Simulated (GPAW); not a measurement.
The S K edge of atom 1 in Na2S (Fm-3m), with 8 Na at 2.83 Å (cubic, site symmetry m-3m), was computed in 2 ways: full core hole (charged cell) and no core hole. Program and functional: GPAW, PBE, Gaussian full width 0.9 eV up to 4 eV, rising linearly to 3.5 eV at 25 eV; cells of 3 and 12 atoms (the run without a hole in the smaller).

Each run is counted from its own lowest empty level or Fermi level and scaled to a mean of 1 over its first 20 eV.

```tsv
E (eV)	run 1	run 2
-2.0	0.00	0.00
-1.0	0.00	0.00
0.0	0.01	0.01
1.0	0.18	0.18
2.0	0.84	0.85
3.0	0.85	0.66
4.0	1.86	1.25
5.0	1.87	2.08
6.0	0.59	0.98
7.0	0.47	0.78
8.0	0.58	0.54
9.0	0.95	0.70
10.0	1.65	0.98
11.0	1.55	1.49
12.0	1.05	1.54
13.0	0.94	0.87
14.0	1.10	1.02
15.0	1.23	1.28
16.0	1.02	1.08
17.0	0.91	0.98
18.0	0.92	1.07
19.0	0.93	1.09
20.0	0.90	0.99
21.0	0.78	0.89
22.0	0.66	0.78
23.0	0.55	0.62
24.0	0.46	0.47
25.0	0.43	0.39
26.0	0.49	0.41
27.0	0.65	0.51
28.0	0.83	0.65
29.0	0.97	0.79
30.0	1.07	0.88
31.0	1.08	0.89
```

The database entry behind the starting cell differs from later determinations by our own check (about 0.15 % long), so it need not match the best structure at ambient conditions.

Question: Which run is which?

Run 1: full core hole (charged cell) (area from −2 to 6 eV 6.0, main maxima 2.2 eV (0.89), 4.6 eV (2.12), 10.4 eV (1.74) and 14.8 eV (1.24)). Run 2: no core hole (area from −2 to 6 eV 5.6, main maxima 2.4 eV (0.97), 5.0 eV (2.08), 11.6 eV (1.68), 14.9 eV (1.28) and 18.6 eV (1.10)). With each curve scaled to its own mean, the area from −2 to 6 eV with the hole is 6.0 against 5.6, and the centre of weight from −1 to 20 eV moves by -0.3 eV (first and strongest maxima below 20 eV: 2.4 eV (0.97), 5.0 eV (2.08), 11.6 eV (1.68) and 14.9 eV (1.28) without the hole, 2.2 eV (0.89), 4.6 eV (2.12), 10.4 eV (1.74) and 14.8 eV (1.24) with it); the shape changes all the same, by 25 % r.m.s.

Measured cost of the runs behind these results (GPAW, PBE, Na2S, cutoff 500 eV), all on 4 MPI ranks of Intel Xeon 6975P-C (Granite Rapids), shared host:

| run | atoms | k-mesh | spectrum's k-mesh | empty bands | core hole | wall time |
| --- | --- | --- | --- | --- | --- | --- |
| SCF | 3 | 7×7×7 | – | – | – | 5.1 s |
| core-level spectrum | 3 | 7×7×7 | 6×6×6 | 45 | – | 8.9 s |
| core-level spectrum | 12 | 3×3×3 | 4×4×4 | 169 | FCH | 54 s |

[Banner, clock and machine lines of the logs are left out without a mark of their own.]

[Logs are printed without paths, hosts, clocks, repeated set-up lines and the standing remarks that a program may print on its own settings, such as how far it seeks lower states.]

[Hosts, paths, dates, database ids (printed as entryN), source tags and the programs' standing remarks are cut or masked in the printed files.]

[Lists of maxima count a maximum above −3 eV only where it reaches 4 % of the highest in the window and stands out from its surroundings by 2 % of it (1.5 % where it reaches 55 %); shoulders and weaker maxima are passed over, and of the rest the first, up to two pre-edge ones and the few strongest are named.]
